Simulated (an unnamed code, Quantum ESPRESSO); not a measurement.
**BP: band edges in two programs**

How far can the band-edge numbers of BP be trusted? Compute them twice, with different programs.

Main program and level: Quantum ESPRESSO 7.5 and the unnamed code; DFT LDA, scalar-relativistic, plane waves, GBRV ultrasoft pseudopotentials, in the first sound run; inputs show where later runs differ.

## (1) The structure

The structure is cubic, space group F-43m (No. 216). Conventional cell: a = 4.538 Å, b = 4.538 Å, c = 4.538 Å, α = 90.00°, β = 90.00°, γ = 90.00°. Nearest to B lie 4 P at 1.97 Å. Nearest to P lie 4 B at 1.97 Å. Farther neighbours are not listed.

Structure file:

```cif
data_structure
_symmetry_space_group_name_H-M 'P 1'
_symmetry_Int_Tables_number 1
_cell_length_a 3.2089
_cell_length_b 3.2089
_cell_length_c 3.2089
_cell_angle_alpha 60.000
_cell_angle_beta 60.000
_cell_angle_gamma 60.000
_cell_volume 23.36
loop_
_atom_site_label
_atom_site_type_symbol
_atom_site_fract_x
_atom_site_fract_y
_atom_site_fract_z
_atom_site_occupancy
B1 B 0.00000 0.00000 0.00000 1
P2 P 0.25000 0.25000 0.25000 1
```

## (2) Ground state, Quantum ESPRESSO

The self-consistent density of the unstrained cell, on which its band runs build.

The input, scf.in:

```
 &control
    calculation='scf',
    prefix='x',
    outdir='./tmp',
    pseudo_dir='./pseudo',
    tprnfor=.true.,
    tstress=.true.,
 /
 &system
    ibrav=0,
    nat=2,
    ntyp=2,
    ecutwfc=40.0,
    ecutrho=240.0,
    occupations='fixed',
    nbnd=6,
 /
 &electrons
    conv_thr=1.0d-12,
    mixing_beta=0.7,
    electron_maxstep=100,
 /
ATOMIC_SPECIES
 B      10.8100  B.upf
 P      30.9738  P.upf
CELL_PARAMETERS angstrom
     0.000000000    2.269000000    2.269000000
     2.269000000    0.000000000    2.269000000
     2.269000000    2.269000000    0.000000000
ATOMIC_POSITIONS crystal
 B      0.000000000   0.000000000   0.000000000
 P      0.250000000   0.250000000   0.250000000
K_POINTS automatic
 10 10 10 0 0 0
```

Command:

```sh
$ OMP_NUM_THREADS=1 mpirun -n 4 pw.x -nk 4 -in scf.in > scf.out
```

The program printed:

```text
Program PWSCF v.7.5

     This program is part of the open-source Quantum ESPRESSO suite
     for quantum simulation of materials; please cite
         "P. Giannozzi et al., J. Phys.:Condens. Matter 21 395502 (2009);
         "P. Giannozzi et al., J. Phys.:Condens. Matter 29 465901 (2017);
         "P. Giannozzi et al., J. Chem. Phys. 152 154105 (2020);
     in publications or presentations arising from this work. More details at

     Message from routine setup:
     using ibrav=0 with symmetry is DISCOURAGED, use correct ibrav instead

     G-vector sticks info
     --------------------
     sticks:   dense  smooth     PW     G-vecs:    dense   smooth      PW
     Sum         595     409    127                 9841     5329     965

     Using Slab Decomposition

     bravais-lattice index     =            0
     lattice parameter (alat)  =       6.0638  a.u.
     unit-cell volume          =     157.6631 (a.u.)^3
     number of atoms/cell      =            2
     number of atomic types    =            2
     number of electrons       =         8.00
     number of Kohn-Sham states=            6
     kinetic-energy cutoff     =      40.0000  Ry
     charge density cutoff     =     240.0000  Ry
     scf convergence threshold =      1.0E-12
     mixing beta               =       0.7000
     number of iterations used =            8  plain     mixing
     Exchange-correlation=  SLA  PZ   NOGX NOGC
                           (   1   1   0   0   0   0   0)

     celldm(1)=   6.063849  celldm(2)=   0.000000  celldm(3)=   0.000000
     celldm(4)=   0.000000  celldm(5)=   0.000000  celldm(6)=   0.000000

     crystal axes: (cart. coord. in units of alat)
               a(1) = (   0.000000   0.707107   0.707107 )
               a(2) = (   0.707107   0.000000   0.707107 )
               a(3) = (   0.707107   0.707107   0.000000 )

     reciprocal axes: (cart. coord. in units 2 pi/alat)
               b(1) = ( -0.707107  0.707107  0.707107 )
               b(2) = (  0.707107 -0.707107  0.707107 )
               b(3) = (  0.707107  0.707107 -0.707107 )

     PseudoPot. # 1 for B  read from file:
     ./pseudo/B.upf
     Pseudo is Ultrasoft + core correction, Zval =  3.0
     Using radial grid of  781 points,  4 beta functions with:
                l(1) =   0
                l(2) =   0
                l(3) =   1
                l(4) =   1
     Q(r) pseudized with  8 coefficients,  rinner =    1.100   1.100   1.100

     PseudoPot. # 2 for P  read from file:
     ./pseudo/P.upf
     Pseudo is Ultrasoft + core correction, Zval =  5.0
     Using radial grid of  903 points,  6 beta functions with:
                l(1) =   0
                l(2) =   0
                l(3) =   1
                l(4) =   1
                l(5) =   2
                l(6) =   2
     Q(r) pseudized with  8 coefficients,  rinner =    1.300   1.300   1.300
                                                       1.300   1.300

     atomic species   valence    mass     pseudopotential
     B                 3.00    10.81000     B ( 1.00)
     P                 5.00    30.97380     P ( 1.00)

     24 Sym. Ops. (no inversion) found

   Cartesian axes

     site n.     atom                  positions (alat units)
         1        B      tau(   1) = (   0.0000000   0.0000000   0.0000000  )
         2        P      tau(   2) = (   0.3535534   0.3535534   0.3535534  )

     number of k points=    47
                       cart. coord. in units 2pi/alat
        k(    1) = (   0.0000000   0.0000000   0.0000000), wk =   0.0020000
        k(    2) = (   0.0707107   0.0707107  -0.0707107), wk =   0.0160000
        k(    3) = (   0.1414214   0.1414214  -0.1414214), wk =   0.0160000
        k(    4) = (   0.2121320   0.2121320  -0.2121320), wk =   0.0160000
        k(    5) = (   0.2828427   0.2828427  -0.2828427), wk =   0.0160000
        k(    6) = (  -0.3535534  -0.3535534   0.3535534), wk =   0.0080000
        k(    7) = (   0.1414214  -0.0000000   0.0000000), wk =   0.0120000
        k(    8) = (   0.2121320   0.0707107  -0.0707107), wk =   0.0480000
        k(    9) = (   0.2828427   0.1414214  -0.1414214), wk =   0.0480000
        k(   10) = (   0.3535534   0.2121320  -0.2121320), wk =   0.0480000
        k(   11) = (  -0.2828427  -0.4242641   0.4242641), wk =   0.0480000
        k(   12) = (  -0.2121320  -0.3535534   0.3535534), wk =   0.0480000
        k(   13) = (  -0.1414214  -0.2828427   0.2828427), wk =   0.0480000
        k(   14) = (  -0.0707107  -0.2121320   0.2121320), wk =   0.0480000
        k(   15) = (   0.0000000  -0.1414214   0.1414214), wk =   0.0240000
        k(   16) = (   0.2828427  -0.0000000   0.0000000), wk =   0.0120000
[...]
k(   40) = (   0.0000000  -0.2828427   0.4242641), wk =   0.0480000
        k(   41) = (  -0.1414214  -0.5656854   0.7071068), wk =   0.0480000
        k(   42) = (  -0.0707107  -0.4949747   0.6363961), wk =   0.0960000
        k(   43) = (  -0.0000000  -0.4242641   0.5656854), wk =   0.0480000
        k(   44) = (  -0.7071068   0.1414214   0.0000000), wk =   0.0240000
        k(   45) = (  -0.1414214  -0.4242641   0.7071068), wk =   0.0480000
        k(   46) = (  -0.0707107  -0.3535534   0.6363961), wk =   0.0480000
        k(   47) = (  -0.7071068   0.2828427   0.0000000), wk =   0.0240000

     Dense  grid:     9841 G-vectors     FFT dimensions: (  30,  30,  30)

     Smooth grid:     5329 G-vectors     FFT dimensions: (  25,  25,  25)

     Initial potential from superposition of free atoms

     starting charge       7.9996, renormalised to       8.0000
     Starting wfcs are    8 randomized atomic wfcs

     per-process dynamical memory:    14.0 Mb

     Self-consistent Calculation

     iteration #  1     ecut=    40.00 Ry     beta= 0.70
     Davidson diagonalization with overlap
     ethr =  1.00E-02,  avg # of iterations =  3.1

     total energy              =     -21.96986667 Ry
     estimated scf accuracy    <       0.16162255 Ry

     iteration #  2     ecut=    40.00 Ry     beta= 0.70
     Davidson diagonalization with overlap
     ethr =  2.02E-03,  avg # of iterations =  2.0

     total energy              =     -22.00445858 Ry
     estimated scf accuracy    <       0.02814759 Ry

     iteration #  3     ecut=    40.00 Ry     beta= 0.70
     Davidson diagonalization with overlap
     ethr =  3.52E-04,  avg # of iterations =  2.1

     total energy              =     -22.00927592 Ry
     estimated scf accuracy    <       0.00036240 Ry

     iteration #  4     ecut=    40.00 Ry     beta= 0.70
     Davidson diagonalization with overlap
     ethr =  4.53E-06,  avg # of iterations =  5.8

[...]
Davidson diagonalization with overlap
     ethr =  1.30E-09,  avg # of iterations =  1.0

     total energy              =     -22.00961531 Ry
     estimated scf accuracy    <       0.00000007 Ry

     iteration #  9     ecut=    40.00 Ry     beta= 0.70
     Davidson diagonalization with overlap
     ethr =  9.00E-10,  avg # of iterations =  1.0

     total energy              =     -22.00961529 Ry
     estimated scf accuracy    <       0.00000004 Ry

     iteration # 10     ecut=    40.00 Ry     beta= 0.70
     Davidson diagonalization with overlap
     ethr =  4.56E-10,  avg # of iterations =  1.3

     total energy              =     -22.00961529 Ry
     estimated scf accuracy    <          3.8E-09 Ry

     iteration # 11     ecut=    40.00 Ry     beta= 0.70
     Davidson diagonalization with overlap
     ethr =  4.70E-11,  avg # of iterations =  3.0

     total energy              =     -22.00961529 Ry
     estimated scf accuracy    <          2.5E-10 Ry

     iteration # 12     ecut=    40.00 Ry     beta= 0.70
     Davidson diagonalization with overlap
     ethr =  3.10E-12,  avg # of iterations =  4.0

     total energy              =     -22.00961529 Ry
     estimated scf accuracy    <          3.1E-10 Ry

     iteration # 13     ecut=    40.00 Ry     beta= 0.70
     Davidson diagonalization with overlap
     ethr =  3.10E-12,  avg # of iterations =  2.0

     total energy              =     -22.00961529 Ry
     estimated scf accuracy    <          1.2E-10 Ry

     iteration # 14     ecut=    40.00 Ry     beta= 0.70
     Davidson diagonalization with overlap
     ethr =  1.50E-12,  avg # of iterations =  1.1

     total energy              =     -22.00961529 Ry
     estimated scf accuracy    <          5.0E-12 Ry

     iteration # 15     ecut=    40.00 Ry     beta= 0.70
     Davidson diagonalization with overlap
     ethr =  1.00E-13,  avg # of iterations =  4.1

     End of self-consistent calculation

          k = 0.0000 0.0000 0.0000 (   645 PWs)   bands (ev):

    -6.3866   9.0136   9.0136   9.0136  12.3873  12.3873

          k = 0.0707 0.0707-0.0707 (   673 PWs)   bands (ev):

    -6.2067   7.7211   8.7200   8.7200  12.7924  12.7946

          k = 0.1414 0.1414-0.1414 (   661 PWs)   bands (ev):

    -5.6736   5.3890   8.1635   8.1635  13.0098  13.5051

          k = 0.2121 0.2121-0.2121 (   664 PWs)   bands (ev):

    -4.8167   3.0348   7.6769   7.6769  12.9270  13.8283

          k = 0.2828 0.2828-0.2828 (   664 PWs)   bands (ev):

    -3.7475   1.0149   7.3686   7.3686  12.8207  13.7563

          k =-0.3536-0.3536 0.3536 (   652 PWs)   bands (ev):

    -3.0569   0.0006   7.2646   7.2646  12.7792  13.6805

          k = 0.1414-0.0000 0.0000 (   669 PWs)   bands (ev):

    -6.1466   8.1718   8.1718   8.2409  11.9421  13.4879

          k = 0.2121 0.0707-0.0707 (   674 PWs)   bands (ev):

    -5.7306   6.1964   7.5441   8.0165  12.1003  14.1011

          k = 0.2828 0.1414-0.1414 (   663 PWs)   bands (ev):

    -4.9784   3.8774   7.0839   7.4431  12.5821  14.2306

          k = 0.3536 0.2121-0.2121 (   671 PWs)   bands (ev):

    -3.9592   1.7434   6.8697   6.8747  12.7276  14.1707

          k =-0.2828-0.4243 0.4243 (   677 PWs)   bands (ev):

    -3.0107   0.2698   6.4571   6.9146  12.8065  14.1061

          k =-0.2121-0.3536 0.3536 (   670 PWs)   bands (ev):

    -3.2654   0.6322   6.2537   7.1998  13.0154  14.1213

          k =-0.1414-0.2828 0.2828 (   665 PWs)   bands (ev):

    -4.3207   2.4197   6.3023   7.6810  13.2851  13.9287

          k =-0.0707-0.2121 0.2121 (   667 PWs)   bands (ev):

    -5.2652   4.6471   6.6277   8.2691  13.4331  13.4891

          k = 0.0000-0.1414 0.1414 (   676 PWs)   bands (ev):

    -5.9087   6.7665   7.3695   8.7486  12.8634  13.1777

          k = 0.2828-0.0000 0.0000 (   673 PWs)   bands (ev):

    -5.4337   6.4450   6.8615   6.8615  11.1368  15.0562

          k = 0.3536 0.0707-0.0707 (   670 PWs)   bands (ev):

[...]
k = 0.4243 0.1414-0.1414 (   676 PWs)   bands (ev):

[...]
k =-0.2121-0.4950 0.4950 (   676 PWs)   bands (ev):

[...]
k =-0.1414-0.4243 0.4243 (   685 PWs)   bands (ev):

[...]
k =-0.0707-0.3536 0.3536 (   677 PWs)   bands (ev):

[...]
k = 0.0000-0.2828 0.2828 (   660 PWs)   bands (ev):

[...]
k = 0.4243 0.0000-0.0000 (   665 PWs)   bands (ev):

[...]
k = 0.4950 0.0707-0.0707 (   682 PWs)   bands (ev):

[...]
k =-0.1414-0.5657 0.5657 (   680 PWs)   bands (ev):

[...]
k =-0.0707-0.4950 0.4950 (   681 PWs)   bands (ev):

[...]
k =-0.0000-0.4243 0.4243 (   682 PWs)   bands (ev):

[...]
k = 0.5657-0.0000 0.0000 (   676 PWs)   bands (ev):

[...]
k =-0.0707-0.6364 0.6364 (   676 PWs)   bands (ev):

[...]
k = 0.0000-0.5657 0.5657 (   678 PWs)   bands (ev):

[...]
k =-0.7071 0.0000 0.0000 (   692 PWs)   bands (ev):

[...]
k = 0.2828 0.1414 0.0000 (   668 PWs)   bands (ev):

[...]
k = 0.3536 0.2121-0.0707 (   666 PWs)   bands (ev):

[...]
k =-0.2828-0.4243 0.5657 (   671 PWs)   bands (ev):

[...]
k =-0.2121-0.3536 0.4950 (   676 PWs)   bands (ev):

[...]
k = 0.4243 0.1414-0.0000 (   670 PWs)   bands (ev):

[...]
k =-0.2121-0.4950 0.6364 (   670 PWs)   bands (ev):

[...]
k =-0.1414-0.4243 0.5657 (   679 PWs)   bands (ev):

[...]
k =-0.0707-0.3536 0.4950 (   675 PWs)   bands (ev):

[...]
k = 0.0000-0.2828 0.4243 (   675 PWs)   bands (ev):

[...]
k =-0.1414-0.5657 0.7071 (   676 PWs)   bands (ev):

[...]
k =-0.0707-0.4950 0.6364 (   683 PWs)   bands (ev):

[...]
k =-0.0000-0.4243 0.5657 (   676 PWs)   bands (ev):

    -1.6686   1.1463   2.7339   5.1316  12.2940  16.1269

          k =-0.7071 0.1414 0.0000 (   674 PWs)   bands (ev):

    -1.4710   0.6790   4.3224   4.3560  11.3603  11.7145

          k =-0.1414-0.4243 0.7071 (   676 PWs)   bands (ev):

    -2.1434   1.6022   3.3544   4.7056  13.5407  14.5965

          k =-0.0707-0.3536 0.6364 (   684 PWs)   bands (ev):

    -1.5812   1.1221   3.1065   4.3307  13.8183  15.1503

          k =-0.7071 0.2828 0.0000 (   682 PWs)   bands (ev):

    -1.3096   1.0047   3.4697   3.6318  13.5513  14.3221

     highest occupied, lowest unoccupied level (ev):     9.0136   10.1988

!    total energy              =     -22.00961529 Ry
     estimated scf accuracy    <          7.7E-13 Ry

     The total energy is the sum of the following terms:
     one-electron contribution =       6.69695102 Ry
     hartree contribution      =       1.25914563 Ry
     xc contribution           =      -8.98247240 Ry
     ewald contribution        =     -20.98323955 Ry

     convergence has been achieved in  15 iterations

     Forces acting on atoms (cartesian axes, Ry/au):

     atom    1 type  1   force =    -0.00000000    0.00000000   -0.00000000
     atom    2 type  2   force =     0.00000000    0.00000000    0.00000000

     Total force =     0.000000     Total SCF correction =     0.000000

     Computing stress (Cartesian axis) and pressure

          total   stress  (Ry/bohr**3)                   (kbar)     P=      -49.32
  -0.00033527  -0.00000000  -0.00000000          -49.32       -0.00       -0.00
  -0.00000000  -0.00033527   0.00000000           -0.00      -49.32        0.00
  -0.00000000   0.00000000  -0.00033527           -0.00        0.00      -49.32

     Writing all to output data dir ./tmp/x.save/ :
     XML data file, charge density, pseudopotentials, collected wavefunctions

   JOB DONE.
```

The job ended after 2.4 s (4 MPI ranks of Intel Xeon Platinum 8375C at 2.90GHz (Ice Lake), shared host; peak memory 0.08 GiB; 8.8 s of CPU time).

Numbers from this step:

| Property | Result |
| --- | --- |
| free energy | -299.4561 eV |
| energy per atom | -149.7280 eV |
| volume per atom | 11.68 Å³ |
| pressure | -4.932 GPa |
| gap on the ground-state mesh | 1.185 eV |

At this level the gap is 1.19 eV on the k-mesh of the self-consistent run, which can miss the band edges.

(Part 1 of 4 ends here.)

[Launcher and loader lines and one remark on files are left out of these logs.]

[Logs are printed without paths, hosts, clocks, repeated set-up lines and the standing remarks that a program may print on its own settings, such as how far it seeks lower states.]

[Hosts, paths, dates, database ids (printed as entryN), source tags and the programs' standing remarks are cut or masked in the printed files.]
